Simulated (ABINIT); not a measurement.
# Quasiparticle gap of TlCl (Pm-3m) in ABINIT, part 2 of 3

Aim: the G0W0 gap of TlCl (Pm-3m) on PBE with spin-orbit coupling, step by step.

ABINIT 10.8.3; PBE and many-body steps on it, plane waves. Known limits of the many-body steps: not at the basis limit; screening head approximate; coarse k mesh.

So far. Step 2 (Ground state): The gap is indirect, with the least direct gap 0.30 eV higher.

The database entry behind the starting cell differs from later determinations by our own check (0.1 to 0.3 % short, probably kX units), so it need not match the best structure at ambient conditions.

## Step 3: Bands along the symmetry lines

Level of this step: DFT, PBE with spin-orbit coupling, plane waves, norm-conserving pseudopotentials (ABINIT).

The cheap functional maps the bands first; the places of the edges decide which points the dearer methods must see.

Contents of run.abi:

```
acell 3*1.0 Angstrom
rprim 
  3.834000000000 0.000000000000 0.000000000000
  0.000000000000 3.834000000000 0.000000000000
  0.000000000000 0.000000000000 3.834000000000
ntypat 2
znucl 81 17
natom 2
typat 1 2
xred 
  0.000000000000 0.000000000000 0.000000000000
  0.500000000000 0.500000000000 0.500000000000
pp_dirpath "pseudos"
pseudos "Tl.upf, Cl.upf"
ecut 34
nspinor 2
iscf -2
irdden 1
kptopt 0
nkpt 26
kpt 
  0.00000000 0.00000000 0.00000000
  0.00000000 0.12500000 0.00000000
  0.00000000 0.25000000 0.00000000
  0.00000000 0.37500000 0.00000000
  0.00000000 0.50000000 0.00000000
  0.12500000 0.50000000 0.00000000
  0.25000000 0.50000000 0.00000000
  0.37500000 0.50000000 0.00000000
  0.50000000 0.50000000 0.00000000
  0.37500000 0.37500000 0.00000000
  0.25000000 0.25000000 0.00000000
  0.12500000 0.12500000 0.00000000
  0.00000000 0.00000000 0.00000000
  0.12500000 0.12500000 0.12500000
  0.25000000 0.25000000 0.25000000
  0.37500000 0.37500000 0.37500000
  0.50000000 0.50000000 0.50000000
  0.37500000 0.50000000 0.37500000
  0.25000000 0.50000000 0.25000000
  0.12500000 0.50000000 0.12500000
  0.00000000 0.50000000 0.00000000
  0.50000000 0.50000000 0.50000000
  0.50000000 0.50000000 0.37500000
  0.50000000 0.50000000 0.25000000
  0.50000000 0.50000000 0.12500000
  0.50000000 0.50000000 0.00000000
istwfk *1
nband 44
nbdbuf 6
tolwfr 1e-08
nstep 40
prtwf 0
prtvol 0
indata_prefix "in"
outdata_prefix "out"
tmpdata_prefix "tmp"
```

The run is started by

```console
OMP_NUM_THREADS=1 mpirun -n 8 abinit run.abi > log
```

Numbers of over 12 decimals in the logs are rounded to 6 here.

The program printed:

```text
.Version 10.8.3 of ABINIT. v10.8.2 released Aug 2026.

 Symmetries : space group Pm -3 m (#221); Bravais cP (primitive cubic)
[... echo of the input left out ...]
== DATASET  1 ==================================================================
-   mpi_nproc: 8, omp_nthreads: 1 (-1 if OMP is not activated)

--- !DatasetInfo
iteration_state: {dtset: 1, }
dimensions: {natom: 2, nkpt: 26, mband: 44, nsppol: 1, nspinor: 2, nspden: 1, mpw: 3695, }
cutoff_energies: {ecut:  34.0, pawecutdg:  -1.0, }
electrons: {nelect:   2.80000000E+01, charge:   0.00000000E+00, occopt:   1.00000000E+00, tsmear:   1.00000000E-02, }

 Real(R)+Recip(G) space primitive vectors, cartesian coordinates (Bohr,Bohr^-1):
 R(1)=  7.2452100  0.0000000  0.0000000  G(1)=  0.1380222  0.0000000  0.0000000
 R(2)=  0.0000000  7.2452100  0.0000000  G(2)=  0.0000000  0.1380222  0.0000000
 R(3)=  0.0000000  0.0000000  7.2452100  G(3)=  0.0000000  0.0000000  0.1380222
 Unit cell volume ucvol=  3.8032330E+02 bohr^3
 Angles (23,13,12)=  9.00000000E+01  9.00000000E+01  9.00000000E+01 degrees

 getcut: wavevector=  0.0000  0.0000  0.0000  ngfft=  40  40  40
         ecut(hartree)=     34.000   => boxcut(ratio)=   2.10332

--- Pseudopotential description ------------------------------------------------
- Tl Generated using ONCVPSP code by D. R. Hamann
- 81.00000  21.00000  180507                  znucl, zion, pspdat
12 -101130 2 -1 2130                          pspcod,pspxc,lmax,lloc,mmax
     nproj     2     4     4     0
     spin-orbit psp
        nprojso     4     4     0
  pspatm : epsatm=   25.89585144
         --- l  ekb(1:nproj) -->
             0    1.953713   16.513386
             1    7.636031    1.323770    0.007350    0.002786
             2    3.910244    0.556719    0.001370    0.000086
  spin-orbit 1    1.448340   -0.382073    0.091366   -0.016378
  spin-orbit 2    0.176669   -0.062355    0.016968   -0.000612
 pspatm: atomic psp has been read  and splines computed

- Cl Generated using ONCVPSP code by D. R. Hamann
- 17.00000   7.00000  180423                  znucl, zion, pspdat
12 -101130 2 -1 1028                          pspcod,pspxc,lmax,lloc,mmax
     nproj     2     3     2     0
     spin-orbit psp
        nprojso     3     4     0
  pspatm : epsatm=    9.13178236
         --- l  ekb(1:nproj) -->
             0    0.698550    8.138938
             1    3.824209    1.109357    0.000464
             2   -2.938426   -0.805416
  spin-orbit 1    0.132832   -0.034678    0.012887
  spin-orbit 2    0.001681    0.000419   -0.000137   -0.000027
 pspatm: atomic psp has been read  and splines computed

--------------------------------------------------------------------------------

================================================================================
 prteigrs : about to open file out_EIG
 Non-SCF case, kpt    1 (  0.00000  0.00000  0.00000), residuals and eigenvalues=
[...]
6.6105E-01  6.6247E-01
 Non-SCF case, kpt    3 (  0.00000  0.25000  0.00000), residuals and eigenvalues=
[...]
6.6151E-01  6.6824E-01
[...]
Non-SCF case, kpt   25 (  0.50000  0.50000  0.12500), residuals and eigenvalues=
[...]
7.2045E-01  7.2071E-01
 Non-SCF case, kpt   26 (  0.50000  0.50000  0.00000), residuals and eigenvalues=
[...]
3.4383E-01  3.4383E-01  4.6084E-01  4.6084E-01  4.6302E-01  4.6302E-01
  5.6491E-01  5.6491E-01  5.6915E-01  5.6915E-01  5.7651E-01  5.7651E-01
  7.0528E-01  7.0531E-01

--- !ResultsGS
iteration_state: {dtset: 1, }
comment   : Summary of ground state results
lattice_vectors:
- [  7.2452100,   0.0000000,   0.0000000, ]
- [  0.0000000,   7.2452100,   0.0000000, ]
- [  0.0000000,   0.0000000,   7.2452100, ]
lattice_lengths: [   7.24521,    7.24521,    7.24521, ]
lattice_angles: [ 90.000,  90.000,  90.000, ] # degrees, (23, 13, 12)
lattice_volume:   3.8032330E+02
convergence: {deltae:  0.000E+00, res2:  0.000E+00, residm:  9.973E-09, diffor:  0.000E+00, }
etotal    :  -2.08355143E+02
entropy   :   0.00000000E+00
fermie    :   1.51919003E-01
cartesian_stress_tensor: null
pressure_GPa: null
xred      :
- [  0.0000E+00,   0.0000E+00,   0.0000E+00, Tl]
- [  5.0000E-01,   5.0000E-01,   5.0000E-01, Cl]
cartesian_forces: null
force_length_stats: {min: null, max: null, mean: null, }

 Integrated electronic density in atomic spheres:
 ------------------------------------------------
 Atom  Sphere_radius  Integrated_density
    1        2.00000         17.29057716
    2        2.00000          5.00934763
================================================================================

 ----iterations are completed or convergence reached----

 Mean square residual over all n,k,spin=   48.558E-10; max=  99.733E-10
 reduced coordinates (array xred) for    2 atoms
       0.000000000000      0.000000000000      0.000000000000
       0.500000000000      0.500000000000      0.500000000000

 cartesian coordinates (angstrom) at end:
[...]
length scales=  1.889726125908  1.889726125908  1.889726125908 bohr
              =  1.000000000000  1.000000000000  1.000000000000 angstroms
 prteigrs : about to open file out_EIG
 Eigenvalues (hartree) for nkpt=  26  k points:
 kpt#   1, nband= 44, wtk=  1.00000, kpt=  0.0000  0.0000  0.0000 (reduced coord)
[...]
kpt#   2, nband= 44, wtk=  1.00000, kpt=  0.0000  0.1250  0.0000 (reduced coord)
[...]
kpt#   3, nband= 44, wtk=  1.00000, kpt=  0.0000  0.2500  0.0000 (reduced coord)
[...]
kpt#  25, nband= 44, wtk=  1.00000, kpt=  0.5000  0.5000  0.1250 (reduced coord)
[...]
0.63750    0.63750    0.72045    0.72071
 kpt#  26, nband= 44, wtk=  1.00000, kpt=  0.5000  0.5000  0.0000 (reduced coord)
[...]
0.04252    0.04252    0.11251    0.11251    0.30660    0.30660    0.34383    0.34383
   0.46084    0.46084    0.46302    0.46302    0.56491    0.56491    0.56915    0.56915
   0.57651    0.57651    0.70528    0.70531

== END DATASET(S) ==============================================================
================================================================================

 -outvars: echo values of variables after computation  --------
            nband          44
             nkpt          26
          spgroup         221
 [... the other variables as echoed above ...]

 Calculation completed.
```

The job ended after 29 s (8 MPI ranks of Arm Neoverse V2, shared host; peak memory 0.64 GiB; 3.8 min of CPU time).

Numbers from this step:

```yaml
gap: 1.599 eV
k_of_the_valence_top: 0, 0.5, 0
k_of_the_conduction_bottom: 0.5, 0.5, 0.5
least_direct_gap: 1.899 eV
```

The gap is 1.599 eV, as in the run before at this level.

Electronic bands along the path, in eV, zero at the top of the highest filled band:

```
    point  band 25  band 26  band 27  band 28  band 29  band 30  band 31  band 32
        Γ    -1.49    -1.49    -1.49    -1.49     6.25     6.25     7.81     7.81
  halfway    -1.28    -1.28    -1.02    -1.02     4.14     4.14     6.59     6.59
        X    -1.06    -1.06     0.00     0.00     1.90     1.90     5.92     5.92
  halfway    -1.11    -1.11    -1.00    -1.00     3.24     3.24     5.32     5.32
        M    -2.98    -2.98    -1.07    -1.07     4.21     4.21     5.22     5.22
  halfway    -1.22    -1.22    -0.49    -0.49     3.79     3.79     5.53     5.53
        Γ    -1.49    -1.49    -1.49    -1.49     6.25     6.25     7.81     7.81
  halfway    -1.95    -1.95    -0.63    -0.63     3.95     3.95     5.21     5.21
        R    -2.01    -2.01    -2.01    -2.01     1.60     1.60     2.89     2.89
  halfway    -1.62    -1.62    -1.27    -1.27     3.20     3.20     4.25     4.25
        X    -1.06    -1.06     0.00     0.00     1.90     1.90     5.92     5.92
jump to R    -2.01    -2.01    -2.01    -2.01     1.60     1.60     2.89     2.89
  halfway    -2.56    -2.56    -1.59    -1.59     2.95     2.95     4.00     4.00
        M    -2.98    -2.98    -1.07    -1.07     4.21     4.21     5.22     5.22
```

## Step 4: Empty states on the mesh, 4×4×4 mesh, 140 bands

The sums over transitions need many empty states on a uniform mesh; this step solves for them.

Contents of run.abi:

```
acell 3*1.0 Angstrom
rprim 
  3.834000000000 0.000000000000 0.000000000000
  0.000000000000 3.834000000000 0.000000000000
  0.000000000000 0.000000000000 3.834000000000
ntypat 2
znucl 81 17
natom 2
typat 1 2
xred 
  0.000000000000 0.000000000000 0.000000000000
  0.500000000000 0.500000000000 0.500000000000
pp_dirpath "pseudos"
pseudos "Tl.upf, Cl.upf"
ecut 34
nspinor 2
ngkpt 4 4 4
nshiftk 1
shiftk 0 0 0
kptopt 1
chksymbreak 0
iscf -2
irdden 1
istwfk *1
nband 140
nbdbuf 12
tolwfr 1e-09
nstep 60
prtvol 0
indata_prefix "in"
outdata_prefix "out"
tmpdata_prefix "tmp"
```

The program printed:

```text
.Version 10.8.3 of ABINIT. v10.8.2 released Aug 2026.

 Symmetries : space group Pm -3 m (#221); Bravais cP (primitive cubic)
[... echo of the input left out ...]
== DATASET  1 ==================================================================
-   mpi_nproc: 8, omp_nthreads: 1 (-1 if OMP is not activated)
-    --> not optimal distribution: autoparal keyword recommended in input file <--

--- !DatasetInfo
iteration_state: {dtset: 1, }
dimensions: {natom: 2, nkpt: 10, mband: 140, nsppol: 1, nspinor: 2, nspden: 1, mpw: 3695, }
cutoff_energies: {ecut:  34.0, pawecutdg:  -1.0, }
electrons: {nelect:   2.80000000E+01, charge:   0.00000000E+00, occopt:   1.00000000E+00, tsmear:   1.00000000E-02, }

 Real(R)+Recip(G) space primitive vectors, cartesian coordinates (Bohr,Bohr^-1):
 R(1)=  7.2452100  0.0000000  0.0000000  G(1)=  0.1380222  0.0000000  0.0000000
 R(2)=  0.0000000  7.2452100  0.0000000  G(2)=  0.0000000  0.1380222  0.0000000
 R(3)=  0.0000000  0.0000000  7.2452100  G(3)=  0.0000000  0.0000000  0.1380222
 Unit cell volume ucvol=  3.8032330E+02 bohr^3
 Angles (23,13,12)=  9.00000000E+01  9.00000000E+01  9.00000000E+01 degrees

 getcut: wavevector=  0.0000  0.0000  0.0000  ngfft=  40  40  40
         ecut(hartree)=     34.000   => boxcut(ratio)=   2.10332

--- Pseudopotential description ------------------------------------------------
- Tl Generated using ONCVPSP code by D. R. Hamann
- 81.00000  21.00000  180507                  znucl, zion, pspdat
12 -101130 2 -1 2130                          pspcod,pspxc,lmax,lloc,mmax
     nproj     2     4     4     0
     spin-orbit psp
        nprojso     4     4     0
  pspatm : epsatm=   25.89585144
         --- l  ekb(1:nproj) -->
             0    1.953713   16.513386
             1    7.636031    1.323770    0.007350    0.002786
             2    3.910244    0.556719    0.001370    0.000086
  spin-orbit 1    1.448340   -0.382073    0.091366   -0.016378
  spin-orbit 2    0.176669   -0.062355    0.016968   -0.000612
 pspatm: atomic psp has been read  and splines computed

- Cl Generated using ONCVPSP code by D. R. Hamann
- 17.00000   7.00000  180423                  znucl, zion, pspdat
12 -101130 2 -1 1028                          pspcod,pspxc,lmax,lloc,mmax
     nproj     2     3     2     0
     spin-orbit psp
        nprojso     3     4     0
  pspatm : epsatm=    9.13178236
         --- l  ekb(1:nproj) -->
             0    0.698550    8.138938
             1    3.824209    1.109357    0.000464
             2   -2.938426   -0.805416
  spin-orbit 1    0.132832   -0.034678    0.012887
  spin-orbit 2    0.001681    0.000419   -0.000137   -0.000027
 pspatm: atomic psp has been read  and splines computed

--------------------------------------------------------------------------------

================================================================================
 prteigrs : about to open file out_EIG
 Non-SCF case, kpt    1 (  0.00000  0.00000  0.00000), residuals and eigenvalues=
  1.64E-10  3.29E-10  3.47E-10  4.39E-10  2.36E-10  3.09E-10  6.56E-10  9.35E-10
  3.08E-10  6.20E-10  1.53E-10  2.22E-10  4.23E-10  8.32E-10  1.99E-10  2.21E-10
  2.79E-10  8.64E-10  2.45E-10  5.83E-10  2.24E-10  9.79E-10  5.23E-10  9.06E-10
[...]
8.22E-07  1.73E-06  5.64E-05  2.95E-04
 -4.4365E+00 -4.4365E+00 -2.9755E+00 -2.9755E+00 -2.2328E+00 -2.2328E+00
 -2.2328E+00 -2.2328E+00 -3.5529E-01 -3.5529E-01 -2.5569E-01 -2.5569E-01
 -2.5569E-01 -2.5569E-01 -1.7710E-01 -1.7710E-01 -1.7710E-01 -1.7710E-01
[...]
1.9404E+00  1.9404E+00  1.9404E+00  1.9404E+00  1.9404E+00  1.9404E+00
  1.9778E+00  1.9778E+00  2.0091E+00  2.0091E+00  2.0091E+00  2.0091E+00
  2.0094E+00  2.0101E+00
 prteigrs : prtvol=0 or 1, do not print more k-points.

--- !ResultsGS
iteration_state: {dtset: 1, }
comment   : Summary of ground state results
lattice_vectors:
- [  7.2452100,   0.0000000,   0.0000000, ]
- [  0.0000000,   7.2452100,   0.0000000, ]
- [  0.0000000,   0.0000000,   7.2452100, ]
lattice_lengths: [   7.24521,    7.24521,    7.24521, ]
lattice_angles: [ 90.000,  90.000,  90.000, ] # degrees, (23, 13, 12)
lattice_volume:   3.8032330E+02
convergence: {deltae:  0.000E+00, res2:  0.000E+00, residm:  9.990E-10, diffor:  0.000E+00, }
etotal    :  -2.08355143E+02
entropy   :   0.00000000E+00
fermie    :   1.51919003E-01
cartesian_stress_tensor: null
pressure_GPa: null
xred      :
- [  0.0000E+00,   0.0000E+00,   0.0000E+00, Tl]
- [  5.0000E-01,   5.0000E-01,   5.0000E-01, Cl]
cartesian_forces: null
force_length_stats: {min: null, max: null, mean: null, }

 Integrated electronic density in atomic spheres:
 ------------------------------------------------
 Atom  Sphere_radius  Integrated_density
    1        2.00000         17.29057716
    2        2.00000          5.00934763
================================================================================

 ----iterations are completed or convergence reached----

 Mean square residual over all n,k,spin=   47.034E-11; max=  99.895E-11
 reduced coordinates (array xred) for    2 atoms
       0.000000000000      0.000000000000      0.000000000000
       0.500000000000      0.500000000000      0.500000000000

 cartesian coordinates (angstrom) at end:
    1      0.000000     0.000000     0.000000
    2      1.917000     1.917000     1.917000
 length scales=  1.889726125908  1.889726125908  1.889726125908 bohr
              =  1.000000000000  1.000000000000  1.000000000000 angstroms
 prteigrs : about to open file out_EIG
 Eigenvalues (hartree) for nkpt=  10  k points:
 kpt#   1, nband=140, wtk=  0.01563, kpt=  0.0000  0.0000  0.0000 (reduced coord)
[...]
1.86898    1.86898    1.86898    1.86898    1.93820    1.93820    1.94044    1.94044
   1.94044    1.94044    1.94044    1.94044    1.97782    1.97782    2.00914    2.00914
   2.00914    2.00914    2.00937    2.01012
 prteigrs : prtvol=0 or 1, do not print more k-points.

== END DATASET(S) ==============================================================
================================================================================

 -outvars: echo values of variables after computation  --------
            nband         140
             nkpt          10
          spgroup         221
 [... the other variables as echoed above ...]

 Calculation completed.
```

Elapsed: 84 s, on 8 MPI ranks; peak memory 0.71 GiB.

This step gave:

| Property | Result |
| --- | --- |
| gap | 1.599 eV |
| k of the valence top | 0.5, 0, 0 |
| k of the conduction bottom | 0.5, 0.5, 0.5 |
| least direct gap | 1.899 eV |
| k points computed | 10 |
| lowest point of the top converged band, above the valence top | 46.31 eV |

On this mesh the gap is 1.599 eV.

## Step 5: Screening, 4×4×4 mesh, 128 bands, screening to 119.7 eV

The RPA dielectric matrix is built and inverted for each q.

This step: RPA screening on PBE with spin-orbit coupling, plane waves, norm-conserving pseudopotentials.

Edit run.abi of step 4 so:

```diff
@@ -21,10 +21,11 @@
 chksymbreak 0
-iscf -2
-irdden 1
 istwfk *1
-nband 140
-nbdbuf 12
-tolwfr 1e-09
-nstep 60
-prtvol 0
+occopt 1
+irdwfk 1
+optdriver 3
+nband 128
+ecuteps 4.4
+inclvkb 0
+awtr 1
+symchi 1
 indata_prefix "in"
```

The program printed:

```text
.Version 10.8.3 of ABINIT. v10.8.2 released Aug 2026.

 Symmetries : space group Pm -3 m (#221); Bravais cP (primitive cubic)
[... echo of the input left out ...]
== DATASET  1 ==================================================================
-   mpi_nproc: 8, omp_nthreads: 1 (-1 if OMP is not activated)

--- !DatasetInfo
iteration_state: {dtset: 1, }
dimensions: {natom: 2, nkpt: 10, mband: 128, nsppol: 1, nspinor: 2, nspden: 1, mpw: 3695, }
cutoff_energies: {ecut:  34.0, pawecutdg:  -1.0, }
electrons: {nelect:   2.80000000E+01, charge:   0.00000000E+00, occopt:   1.00000000E+00, tsmear:   1.00000000E-02, }

 SCREENING: Calculation of the susceptibility and dielectric matrices

 Based on a program developped by R.W. Godby, V. Olevano, G. Onida, and L. Reining.
 Incorporated in ABINIT by V. Olevano, G.-M. Rignanese, and M. Torrent.
.Using double precision arithmetic ; gwpc =  8

[... cell and pseudopotentials left out ...]
--------------------------------------------------------------------------------

 ==== K-mesh for the wavefunctions ====
 Number of points in the irreducible wedge :    10
[... list of points left out ...]
 Together with 48 symmetry operations and time-reversal symmetry
 yields    64 points in the full Brillouin Zone.

 ==== Q-mesh for the screening function ====
 Number of points in the irreducible wedge :    10
[... list of points left out ...]
 Together with 48 symmetry operations and time-reversal symmetry
 yields    64 points in the full Brillouin Zone.

 setmesh: FFT mesh size selected  =    25x   25x   25
          total number of points  =        15625

 vcoul_init : cutoff-mode = AUXILIARY_FUNCTION
 q-points for optical limit:   1
     1)      0.000010    0.000020    0.000030

- screening: taking advantage of time-reversal symmetry
- Maximum band index for partially occupied states nbvw = 28
- Remaining bands to be divided among processors   nbcw = 100
- Number of bands treated by each node ~12

 Number of electrons calculated from density =   28.0000; Expected =   28.0000
 average of density, n =  0.073622
 r_s =    1.4801
 omega_plasma =   26.1733 [eV]

 calculating chi0 at frequencies [eV] :
  1    0.000000E+00    0.000000E+00
  2    0.000000E+00    2.617328E+01

--------------------------------------------------------------------------------
  q-point number  1        q = ( 0.000000, 0.000000, 0.000000) [r.l.u.]
--------------------------------------------------------------------------------
[... chi0 elements left out ...]
 For q-point:  0.000010 0.000020 0.000030
  dielectric constant =   6.1941
  dielectric constant without local fields =   7.2705

  Average fulfillment of the sum rule on Im[epsilon] for q-point    1 :     54.10  [%]
[... wings left out ...]
  q-point number  2        q = ( 0.250000, 0.000000, 0.000000) [r.l.u.]
--------------------------------------------------------------------------------
[... chi0 elements left out ...]
  Average fulfillment of the sum rule on Im[epsilon] for q-point    2 :     76.22  [%]

 [... 8 further q-points ...]
```

It took 59 s on 8 MPI ranks; peak memory 2.5 GiB; 7.9 min of CPU time.

Numbers from this step:

```
ε∞ with local fields, on this mesh, along the program's q direction : 6.194
the same without local fields                                       : 7.271
plasma frequency                                                    : 26.17 eV
plane waves in the screening matrix                                 : 171
```

Local fields lower ε∞ by 15 %. On a Γ-centred mesh this coarse the value itself is usually too large, while a short band sum pulls it down.

(Continued in part 3 of 3.)

[Paths, hosts, dates, memory and timing lines, banners, echoed tables and standing remarks are left out of the program output.]

[Logs are printed without paths, hosts, clocks, repeated set-up lines and the standing remarks that a program may print on its own settings, such as how far it seeks lower states.]

[Runs of the session that timed out or met a known fault of the program may be left out.]

[Hosts, paths, dates, database ids (printed as entryN), source tags and the programs' standing remarks are cut or masked in the printed files.]

[G0W0 gaps are taken among the corrected bands and points alone; a level outside them can change the order at an edge.]

[Where the unnamed code stands beside ABINIT at settings called matched, ABINIT's density can come from a denser mesh and the files from another edition; pairs whose starting gaps differed by over 0.03 eV were left out, so agreement reads better than it is.]
